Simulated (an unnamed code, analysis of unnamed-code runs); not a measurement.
# Hyperfine coupling of the H centre (neutral interstitial F) in BaF2 (PBE)

Aim: the hyperfine coupling of the H centre (neutral interstitial F) in BaF2, to be set beside the measurement. Set-up: PBE, 96-site cell, PBE lattice, 520 eV, k: the single point 1/4 1/4 1/4 then 2x2x2 shifted 0.5 0.5 0.5. The model is a cell of 96 host atoms with 1 F put in. The isotropic coupling follows from the spin density at the nucleus, the nuclear g-factor and the total spin. This set-up takes another basis size than the usual one.

Measured beforehand: 19F on the interstitial side, contact part, printed as 265 G: 742.7 MHz, by EPR (spin resonance) (quoted in “Geometry and charge distribution of H centres in the fluorite structure”, 1981, S Parker, K S Song, C R A Catlow and A M Stoneham, quoting earlier work (1974)). 19F on the lattice side, contact part, printed as 246 G: 689.4 MHz, by EPR (spin resonance) (quoted in “Geometry and charge distribution of H centres in the fluorite structure”, 1981, S Parker, K S Song, C R A Catlow and A M Stoneham, quoting earlier work (1974)). The runs below try to reproduce this.

Main program and level: unnamed code; plane-wave PAW DFT, PBE; relaxation of all atoms of a defect supercell.

## Step 1: Set-up

The cell holds 97 atoms: 32 Ba and 65 F. Its edges and angles: a = 12.493 Å, b = 12.493 Å, c = 12.493 Å, α = 90.0°, β = 90.0°, γ = 90.0°. It derives from BaF2 (space group Fm-3m). Nearest the centre at fractional (0.338, 0.338, 0.338): F97 at 0.81 Å, F12 at 1.16 Å, Ba27 at 2.55 Å, Ba16 at 2.55 Å, Ba50 at 2.55 Å, F6 at 2.74 Å, F7 at 2.74 Å, F8 at 2.74 Å.

The host's primitive cell comes from a first run (plane-wave PAW DFT, PBE; relaxation of the host's cell and atoms): vectors of 4.417, 4.417 and 4.417 Å. That is 20.31 Å³ an atom, 2.3 % over the diffraction cell's volume. The supercell is built on it.

## Step 2: Relaxation, charge 0

Every later number rests on the structure around the defect, so the atoms are relaxed at the host's lattice first.

Input file relax/input.yaml:

```yaml
relax:
  f_tol: 0.02
  max_steps: 80
  escape_saddle: false
crystal:
  lattice:
    - [12.49342657, 0.0, 0.0]
    - [0.0, 12.49342657, 0.0]
    - [0.0, 0.0, 12.49342657]
  atoms:
    - { symbol: Ba, position: [0.0, 0.0, 0.0] }
    - { symbol: Ba, position: [0.0, 0.25, 0.25] }
    - { symbol: Ba, position: [0.25, 0.0, 0.25] }
    - { symbol: Ba, position: [0.25, 0.25, 0.0] }
    - { symbol: F, position: [0.125, 0.125, 0.125] }
    - { symbol: F, position: [0.125, 0.375, 0.375] }
    - { symbol: F, position: [0.375, 0.125, 0.375] }
    - { symbol: F, position: [0.375, 0.375, 0.125] }
    - { symbol: F, position: [0.125, 0.125, 0.375] }
    - { symbol: F, position: [0.125, 0.375, 0.125] }
    - { symbol: F, position: [0.375, 0.125, 0.125] }
    - { symbol: F, position: [0.391176507, 0.391176507, 0.391176507] }
[... 3 atom lines left out ...]
    - { symbol: Ba, position: [0.25, 0.25, 0.5] }
    - { symbol: F, position: [0.125, 0.125, 0.625] }
[... 2 atom lines left out ...]
    - { symbol: F, position: [0.375, 0.375, 0.625] }
[... 1 atom line left out ...]
    - { symbol: F, position: [0.125, 0.375, 0.625] }
    - { symbol: F, position: [0.375, 0.125, 0.625] }
    - { symbol: F, position: [0.375, 0.375, 0.875] }
[... 2 atom lines left out ...]
    - { symbol: Ba, position: [0.25, 0.5, 0.25] }
[... 1 atom line left out ...]
    - { symbol: F, position: [0.125, 0.625, 0.125] }
[... 1 atom line left out ...]
    - { symbol: F, position: [0.375, 0.625, 0.375] }
[... 1 atom line left out ...]
    - { symbol: F, position: [0.125, 0.625, 0.375] }
[... 1 atom line left out ...]
    - { symbol: F, position: [0.375, 0.625, 0.125] }
[... 1 atom line left out ...]
    - { symbol: Ba, position: [0.0, 0.5, 0.5] }
[... 1 atom line left out ...]
    - { symbol: Ba, position: [0.25, 0.5, 0.75] }
    - { symbol: Ba, position: [0.25, 0.75, 0.5] }
    - { symbol: F, position: [0.125, 0.625, 0.625] }
[... 5 atom lines left out ...]
    - { symbol: F, position: [0.375, 0.625, 0.625] }
[... 2 atom lines left out ...]
    - { symbol: Ba, position: [0.5, 0.25, 0.25] }
[... 2 atom lines left out ...]
    - { symbol: F, position: [0.625, 0.125, 0.125] }
    - { symbol: F, position: [0.625, 0.375, 0.375] }
[... 2 atom lines left out ...]
    - { symbol: F, position: [0.625, 0.125, 0.375] }
    - { symbol: F, position: [0.625, 0.375, 0.125] }
[... 1 atom line left out ...]
    - { symbol: F, position: [0.875, 0.375, 0.375] }
    - { symbol: Ba, position: [0.5, 0.0, 0.5] }
    - { symbol: Ba, position: [0.5, 0.25, 0.75] }
[... 1 atom line left out ...]
    - { symbol: Ba, position: [0.75, 0.25, 0.5] }
    - { symbol: F, position: [0.625, 0.125, 0.625] }
[... 4 atom lines left out ...]
    - { symbol: F, position: [0.625, 0.375, 0.625] }
[... 2 atom lines left out ...]
    - { symbol: Ba, position: [0.5, 0.5, 0.0] }
    - { symbol: Ba, position: [0.5, 0.75, 0.25] }
    - { symbol: Ba, position: [0.75, 0.5, 0.25] }
[... 1 atom line left out ...]
    - { symbol: F, position: [0.625, 0.625, 0.125] }
[... 3 atom lines left out ...]
    - { symbol: F, position: [0.625, 0.625, 0.375] }
[... 3 atom lines left out ...]
    - { symbol: Ba, position: [0.5, 0.5, 0.5] }
[... 11 atom lines left out ...]
    - { symbol: F, position: [0.300504, 0.300504, 0.300504] }
basis:
  ecutwfc: 520
  xc_grid: 2
hamiltonian:
  xc: pbe
kpoints:
  mp_grid: { grid: [1, 1, 1], shift: [0.25, 0.25, 0.25] }
magnetization:
  spin_polarized: true
  initial_magnetization: 1
  spin_locking: { lock_magnetization: hard }
scf:
  occupations: { method: fermi_dirac, width: 0.01 }
  max_iter: 120
output:
  forces: true
checkpoint:
  write: "../relax.run"
  compress: false
  write_wavefunctions: true
  write_every: 100000
```

The run is started by

```bash
$ dft run input.yaml --threads 4 --pin off --max-ram 7536MiB --backend cpu --events-out ev --progress --plain --runs-dir out
```

Numbers of over 12 decimals in the logs are rounded to 6 here.

What it wrote:

```text
[... repeated set-up lines and file paths are left out, and long positions are rounded to six places ...]
Engine: dft, aarch64-unknown-linux-gnu
Pseudopotentials: kind: paw
Pseudopotential: Ba, paw, valence charge 10, recommended cutoff 420 eV (normal), Ba.paw
Pseudopotential: F, paw, valence charge 7, recommended cutoff 420 eV (normal), F.paw
Functional definition: PBE
  parameter kappa = 0.804
  parameter beta = 0.066725
  exchange = pbe_x(kappa = kappa, mu = beta*pi^2/3)
  correlation = pbe_c(beta = beta)
Crystal: 97 atoms, lattice volume = 1950.045 Å³
Basis set: ecut = 520 eV, 52515 PW (Γ), exchange–correlation on 192×192×192 points (8 copies of the dense FFT grid, shifted against one another)
Bands: 485, of which v1, the nominal top of the filled ones, is band 388 counted from 1 (387 counted from 0)
Symmetry: 6 space group operations
Space group: R3m (ITA 160), of the structure as read, at distance tolerance 1.2e-4 Å
Magnetic group: BNS 160.65 (UNI 1295), of the structure as read, at distance tolerance 1.2e-4 Å
k-points: 1
Non-local potential: Ba, projectors of the file, l = 0: 3, l = 1: 2, l = 2: 2, l = 3: 2
Non-local potential: F, projectors of the file, l = 0: 2, l = 1: 2, l = 2: 1
PAW form: soft (Blöchl's): semilocal exchange-correlation on the pseudo side does not see the compensation charge
PAW one-centre angular grid: Ba, 194 points (default); XC on 64 Gauss nodes
PAW one-centre angular grid: F, 110 points (default); XC on 64 Gauss nodes
Initial density: superposition of atomic densities (chi_scale 0.1, normalization cell, long waves kept (reshape's long-wave potential 0.34 eV rms))
Starting moments: Σ|m| = 1 μB on 97 of 97 sites
Initial wavefunctions: pseudopotential atomic-orbital guess
Functional: x = pbe(κ = 0.804, μ = 0.219515), c = pbe(β = 0.066725)
SCF iter   1: F=—  HF=-243217.144201 eV  |F-HF|=—  |Δ(HF+E_count)|=         —  Δρ=7.26e-2 (↑7.05e-2 ↓7.26e-2)  dr2=3.67e2  dr2_m=7.75e-1  M=1.000 μB ∫|m|=1.071 μB  β_m=0.30  ethr=3.10e-3  ⟨swp⟩=8.0  Hψ=5136  notcnv=0  defer=123
preconditioner: auto → Resta (q_TF=auto, 2.339 Å⁻¹)  ε∞=4.7  [insulator: Δε(μ)=0.330 eV  Ē_g=10.610 eV  σ=0.010 eV  W_gap=1.00  n_scr=436 (ndim 8)  ℏωp=20.3 eV  f_vac=0.000  D(μ)=0.00/eV (n_scr^D=0)  ε∞_Penn≈4.7]
spin=Collinear: Resta preconditioning applied to the charge; magnetization (m = ρ↑ − ρ↓) channel mixes plain (no charge-response kernel on spin).
SCF iter   2: F=—  HF=-243139.432082 eV  |F-HF|=—  |Δ(HF+E_count)|=    7.77e1  Δρ=2.08e-2 (↑1.87e-2 ↓2.08e-2)  dr2=5.33e1  dr2_m=7.21e-1  M=1.000 μB ∫|m|=1.098 μB  β_m=0.35  ethr=3.10e-3  ⟨swp⟩=4.5  Hψ=2273  notcnv=0  defer=174
SCF iter   3: F=—  HF=-243127.777965 eV  |F-HF|=—  |Δ(HF+E_count)|=    1.17e1  Δρ=1.17e-2 (↑1.07e-2 ↓1.17e-2)  dr2=1.94e1  dr2_m=2.80e-1  M=1.000 μB ∫|m|=1.085 μB  β_m=0.68  ethr=3.10e-3  ⟨swp⟩=3.0  Hψ=1524  notcnv=0  defer=186
SCF iter   4: F=—  HF=-243122.382289 eV  |F-HF|=—  |Δ(HF+E_count)|=    5.40e0  Δρ=1.48e-2 (↑5.40e-3 ↓1.48e-2)  dr2=5.69e0  dr2_m=5.54e-1  M=1.000 μB ∫|m|=1.085 μB  β_m=0.57  ethr=2.50e-3  ⟨swp⟩=4.5  Hψ=1918  notcnv=0  defer=186
SCF iter   5: F=—  HF=-243121.703017 eV  |F-HF|=—  |Δ(HF+E_count)|=   6.79e-1  Δρ=2.96e-3 (↑2.51e-3 ↓2.96e-3)  dr2=6.22e-1  dr2_m=7.04e-3  M=1.000 μB ∫|m|=1.077 μB  β_m=0.70  ethr=7.34e-4  ⟨swp⟩=3.5  Hψ=1872  notcnv=0  defer=186
SCF iter   6: F=—  HF=-243122.048354 eV  |F-HF|=—  |Δ(HF+E_count)|=   3.45e-1  Δρ=1.38e-3 (↑1.23e-3 ↓1.38e-3)  dr2=1.28e-1  dr2_m=6.47e-4  M=1.000 μB ∫|m|=1.080 μB  β_m=0.71  ethr=8.02e-5  ⟨swp⟩=4.0  Hψ=1881  notcnv=0  defer=186
SCF iter   7: F=—  HF=-243122.143516 eV  |F-HF|=—  |Δ(HF+E_count)|=   9.52e-2  Δρ=8.89e-4 (↑5.74e-4 ↓8.89e-4)  dr2=3.20e-2  dr2_m=1.17e-3  M=1.000 μB ∫|m|=1.078 μB  β_m=0.68  ethr=1.65e-5  ⟨swp⟩=5.5  Hψ=1981  notcnv=0  defer=186
SCF iter   8: F=—  HF=-243122.175652 eV  |F-HF|=—  |Δ(HF+E_count)|=   3.21e-2  Δρ=2.41e-4 (↑1.81e-4 ↓2.41e-4)  dr2=2.83e-3  dr2_m=7.79e-5  M=1.000 μB ∫|m|=1.079 μB  β_m=0.81  ethr=4.12e-6  ⟨swp⟩=4.0  Hψ=1915  notcnv=0  defer=186
SCF iter   9: F=—  HF=-243122.186905 eV  |F-HF|=—  |Δ(HF+E_count)|=   1.13e-2  Δρ=2.35e-4 (↑1.51e-4 ↓2.35e-4)  dr2=1.97e-3  dr2_m=7.00e-5  M=1.000 μB ∫|m|=1.078 μB  β_m=0.65  ethr=3.65e-7  ⟨swp⟩=3.0  Hψ=1576  notcnv=0  defer=186
SCF iter  10: F=—  HF=-243122.187237 eV  |F-HF|=—  |Δ(HF+E_count)|=   3.32e-4  Δρ=2.97e-5 (↑2.41e-5 ↓2.97e-5)  dr2=3.75e-5  dr2_m=1.45e-6  M=1.000 μB ∫|m|=1.079 μB  β_m=0.78  ethr=2.55e-7  ⟨swp⟩=2.0  Hψ=1504  notcnv=0  defer=186
SCF iter  11: F=—  HF=-243122.187422 eV  |F-HF|=—  |Δ(HF+E_count)|=   1.85e-4  Δρ=1.83e-5 (↑1.59e-5 ↓1.83e-5)  dr2=1.40e-5  dr2_m=2.86e-7  M=1.000 μB ∫|m|=1.079 μB  β_m=0.73  ethr=1.29e-9  ⟨swp⟩=4.0  Hψ=2851  notcnv=0
SCF iter  12: F=-243122.187439 eV  HF=-243122.187437 eV  |F-HF|=1.77e-6  |Δ(HF+E_count)|=   1.49e-5  Δρ=1.04e-5 (↑7.28e-6 ↓1.04e-5)  dr2=3.74e-6  dr2_m=2.18e-7  M=1.000 μB ∫|m|=1.079 μB  ethr=1.29e-9  ⟨swp⟩=4.0  Hψ=2633  notcnv=0
SCF 1 converged in 12 iterations: F = -243122.187439 eV  dr2 = 3.74e-6
  greatest PAW one-centre occupation: 0.955 electrons in one spin orbital (limit 2), on the Ba atom at site 84 (counted from 0), in its partial waves of l = 0
relax step   1: F+E_penalty+E_count = -243122.18743908 eV  Δ(F+E_penalty+E_count) = +0.000e0 eV  max|allowed force component| = 8.407e-1 eV/Å  Δτ_max = 0.0000 Å  (12 SCF iters, dr2 threshold 1.00e-5 eV, accepted)
[... the SCF cycles and remarks between the steps are left out from here to the last step ...]
relax step   2: F+E_penalty+E_count = -243122.36765117 eV  Δ(F+E_penalty+E_count) = -1.802e-1 eV  max|allowed force component| = 4.125e-1 eV/Å  Δτ_max = 0.1997 Å  (8 SCF iters, dr2 threshold 4.42e-5 eV, accepted)
relax step   3: F+E_penalty+E_count = -243122.58154834 eV  Δ(F+E_penalty+E_count) = -2.139e-1 eV  max|allowed force component| = 6.855e-2 eV/Å  Δτ_max = 0.2000 Å  (9 SCF iters, dr2 threshold 1.06e-5 eV, accepted)
relax step   4: F+E_penalty+E_count = -243122.59999098 eV  Δ(F+E_penalty+E_count) = -1.844e-2 eV  max|allowed force component| = 4.630e-2 eV/Å  Δτ_max = 0.1304 Å  (11 SCF iters, accepted)
relax step   5: F+E_penalty+E_count = -243122.60629429 eV  Δ(F+E_penalty+E_count) = -6.303e-3 eV  max|allowed force component| = 2.289e-2 eV/Å  Δτ_max = 0.0129 Å  (8 SCF iters, accepted)
SCF iter   1: F=—  HF=-243122.597295 eV  |F-HF|=—  |Δ(HF+E_count)|=         —  Δρ=1.52e-3 (↑2.98e-4 ↓1.52e-3)  dr2=1.77e-2  dr2_m=1.06e-2  M=1.000 μB ∫|m|=1.080 μB  β_m=0.30  ethr=6.73e-6  ⟨swp⟩=5.5  Hψ=2635  notcnv=0  defer=186
SCF iter   2: F=—  HF=-243122.600377 eV  |F-HF|=—  |Δ(HF+E_count)|=   3.08e-3  Δρ=9.87e-4 (↑2.50e-4 ↓9.87e-4)  dr2=4.06e-3  dr2_m=4.66e-3  M=1.000 μB ∫|m|=1.080 μB  β_m=0.42  ethr=2.28e-6  ⟨swp⟩=2.0  Hψ=1657  notcnv=0  defer=186
SCF iter   3: F=—  HF=-243122.604050 eV  |F-HF|=—  |Δ(HF+E_count)|=   3.67e-3  Δρ=5.49e-4 (↑1.07e-4 ↓5.49e-4)  dr2=2.54e-3  dr2_m=1.41e-3  M=1.000 μB ∫|m|=1.080 μB  β_m=0.46  ethr=5.24e-7  ⟨swp⟩=2.0  Hψ=1496  notcnv=0  defer=186
SCF iter   4: F=—  HF=-243122.605103 eV  |F-HF|=—  |Δ(HF+E_count)|=   1.05e-3  Δρ=1.43e-4 (↑4.43e-5 ↓1.43e-4)  dr2=3.92e-4  dr2_m=8.59e-5  M=1.000 μB ∫|m|=1.080 μB  β_m=0.40  ethr=3.27e-7  ⟨swp⟩=2.5  Hψ=1497  notcnv=0  defer=186
SCF iter   5: F=—  HF=-243122.605083 eV  |F-HF|=—  |Δ(HF+E_count)|=   1.97e-5  Δρ=4.02e-5 (↑2.40e-5 ↓4.02e-5)  dr2=1.95e-5  dr2_m=9.30e-6  M=1.000 μB ∫|m|=1.080 μB  β_m=0.61  ethr=5.06e-8  ⟨swp⟩=2.0  Hψ=1496  notcnv=0  defer=186
SCF iter   6: F=—  HF=-243122.607278 eV  |F-HF|=—  |Δ(HF+E_count)|=   2.19e-3  Δρ=1.12e-5 (↑5.17e-6 ↓1.12e-5)  dr2=2.52e-6  dr2_m=5.54e-7  M=1.000 μB ∫|m|=1.080 μB  β_m=0.59  ethr=2.52e-9  ⟨swp⟩=2.0  Hψ=1559  notcnv=0  defer=186
SCF iter   7: F=—  HF=-243122.607278 eV  |F-HF|=—  |Δ(HF+E_count)|=   2.97e-8  Δρ=3.84e-6 (↑2.04e-6 ↓3.84e-6)  dr2=3.36e-7  dr2_m=7.74e-8  M=1.000 μB ∫|m|=1.080 μB  β_m=0.69  ethr=3.25e-10  ⟨swp⟩=2.0  Hψ=1495  notcnv=0  defer=186
SCF iter   8: F=-243122.607278 eV  HF=-243122.607278 eV  |F-HF|=6.78e-9  |Δ(HF+E_count)|=   1.02e-7  Δρ=1.06e-6 (↑7.61e-7 ↓1.06e-6)  dr2=4.32e-8  dr2_m=2.42e-9  M=1.000 μB ∫|m|=1.080 μB  ethr=1.29e-11  ⟨swp⟩=4.0  Hψ=2507  notcnv=0
SCF 6 converged in 8 iterations: F = -243122.607278 eV  dr2 = 4.32e-8
relax step   6: F+E_penalty+E_count = -243122.60727764 eV  Δ(F+E_penalty+E_count) = -9.834e-4 eV  max|allowed force component| = 9.645e-3 eV/Å  Δτ_max = 0.0287 Å  (8 SCF iters, accepted)
NSCF: frozen V_eff on 1 k-points
the band table was solved once a step of the walk had ended and its energy, with any forces and stress, was formed, with the checks that follow a solve (3679 applications of the Hamiltonian). They found nothing against the state; [...]
SCF converged after 8 iterations
Stability checked in part: among states of this total moment the steps that led to this state did not find it unstable. No probe was made; neither looks for a lower state of another moment (fixed_total_moment; see scf.lower_state_search)
Magnetization: 1.0000 μB (388.0000 up, 387.0000 down)
Absolute magnetization: 1.0816 μB (∫|ρ↑−ρ↓|, with the PAW one-centre terms)
Spin contamination: 0.0023 ħ² per cell (⟨S²⟩ above its minimum at these occupations)
Per-site moments (μB) at R_I (Å): [(0.000363821, 1.114134), (-0.000210576, 1.111950), (-0.000210576, 1.111950), [... 94 left out ...]
Free energy (F): -243122.607278 eV
Harris-Foulkes:  -243122.607278 eV  (|F-HF|=6.78e-9)
Internal energy: -243122.607278 eV  (E = F + TS)
E sigma→0 (E₀):  -243122.607278 eV
Entropy (-TS):   -0.000000 eV (-0.000 meV/atom)
Fermi energy:    3.225919 (↑ 6.540084, ↓ 3.225676) eV
--- Per-component energies (eV) ---
  E_band       = -3424.984297
  E_kinetic    = 18846.993504
  E_local      = -50676.348282  (includes V_loc(G=0)·N_el)
  E_nonlocal   = 6596.839777
  E_hartree    = 19152.342069
  E_xc         = -10631.607780
  E_vxc        = -11069.401011  (∫ρ·V_xc dr)
  E_paw        = -180250.990793  (= ΣΔE_a)
  E_vpaw       = -5427.791648  (= ΣTr[D̂ρ^β])
  E_aug_tail   = 0.043890  (compensation charges beyond the density's cutoff)
  E_ewald      = -46159.879663
  E_smearing   = -0.000000  (= −TS)
  E_closure    = -0.000000  (closes the sum)
  Σ components = -243122.607278   (vs F -243122.607278, Δ=0.00e0)
--- Forces (eV/Å), atoms counted from 1 ---
  atom   1  Ba    -0.00659367    -0.00659367    -0.00659367
  atom   2  Ba    -0.00720379     0.00362850     0.00362850
  [... 3 atoms left out ...]
  atom   6  F      0.00571749    -0.00098995    -0.00098995
  atom   7  F     -0.00098995     0.00571749    -0.00098995
  atom   8  F     -0.00098995    -0.00098995     0.00571749
  [... 3 atoms left out ...]
  atom  12  F     -0.00173547    -0.00173547    -0.00173547
  [... 3 atoms left out ...]
  atom  16  Ba    -0.00964492    -0.00964492     0.00100578
  [... 10 atoms left out ...]
  atom  27  Ba    -0.00964492     0.00100578    -0.00964492
  [... 3 atoms left out ...]
  atom  31  F      0.00573222    -0.00271328     0.00573222
  [... 18 atoms left out ...]
  atom  50  Ba     0.00100578    -0.00964492    -0.00964492
  [... 34 atoms left out ...]
  atom  85  Ba     0.00870301     0.00870301     0.00870301
  [... 11 atoms left out ...]
  atom  97  F     -0.00002123    -0.00002123    -0.00002123
  max |Σ_I F_I| component: 4.85e-5 eV/Å
--- Band table (eV) ---
  k-point 0 ↑: bands = ["-20.0814", "-20.0329", "-19.9858", "-19.9858", [... 477 left out ...] "12.8875", "12.9204", "12.9204", "12.9726"]
  k-point 0 ↓: bands = ["-20.0713", "-20.0275", "-19.9858", "-19.9858", [... 477 left out ...] "12.8933", "12.9221", "12.9221", "12.9765"]
--- Relaxed structure (6 steps of the walk, 6 accepted, 0 SCFs on fresh bases) ---
  F+E_penalty+E_count = -243122.60727764 eV   max|allowed force component| = 9.645e-3 eV/Å
  atoms:
    - { symbol: Ba, position: [0.001499, 0.001499, 0.001499] }
    - { symbol: Ba, position: [0.002105, 0.252043, 0.252043] }
    [... 3 atoms left out ...]
    - { symbol: F, position: [0.116405, 0.381444, 0.381444] }
    - { symbol: F, position: [0.381444, 0.116405, 0.381444] }
    - { symbol: F, position: [0.381444, 0.381444, 0.116405] }
    [... 3 atoms left out ...]
    - { symbol: F, position: [0.374942, 0.374942, 0.374942] }
    [... 3 atoms left out ...]
    - { symbol: Ba, position: [0.246332, 0.246332, 0.500499] }
    [... 10 atoms left out ...]
    - { symbol: Ba, position: [0.246332, 0.500499, 0.246332] }
    [... 3 atoms left out ...]
    - { symbol: F, position: [0.375212, 0.619661, 0.375212] }
    [... 18 atoms left out ...]
    - { symbol: Ba, position: [0.500499, 0.246332, 0.246332] }
    [... 34 atoms left out ...]
    - { symbol: Ba, position: [0.503443, 0.503443, 0.503443] }
    [... 11 atoms left out ...]
    - { symbol: F, position: [0.278683, 0.278683, 0.278683] }
```

Run time: 15 min. Hardware: 4 threads of Arm Neoverse V2, shared host; peak memory 7.1 GiB.

[end of part 1 of 2]

[Logs are printed without paths, hosts, clocks, repeated set-up lines and the standing remarks that a program may print on its own settings, such as how far it seeks lower states.]

[Hosts, paths, dates, database ids (printed as entryN), source tags and the programs' standing remarks are cut or masked in the printed files.]

[For some hosts the program warned that the k-mesh of the response run may be too coarse for force constants and the static dielectric constant; such warnings are not shown here.]
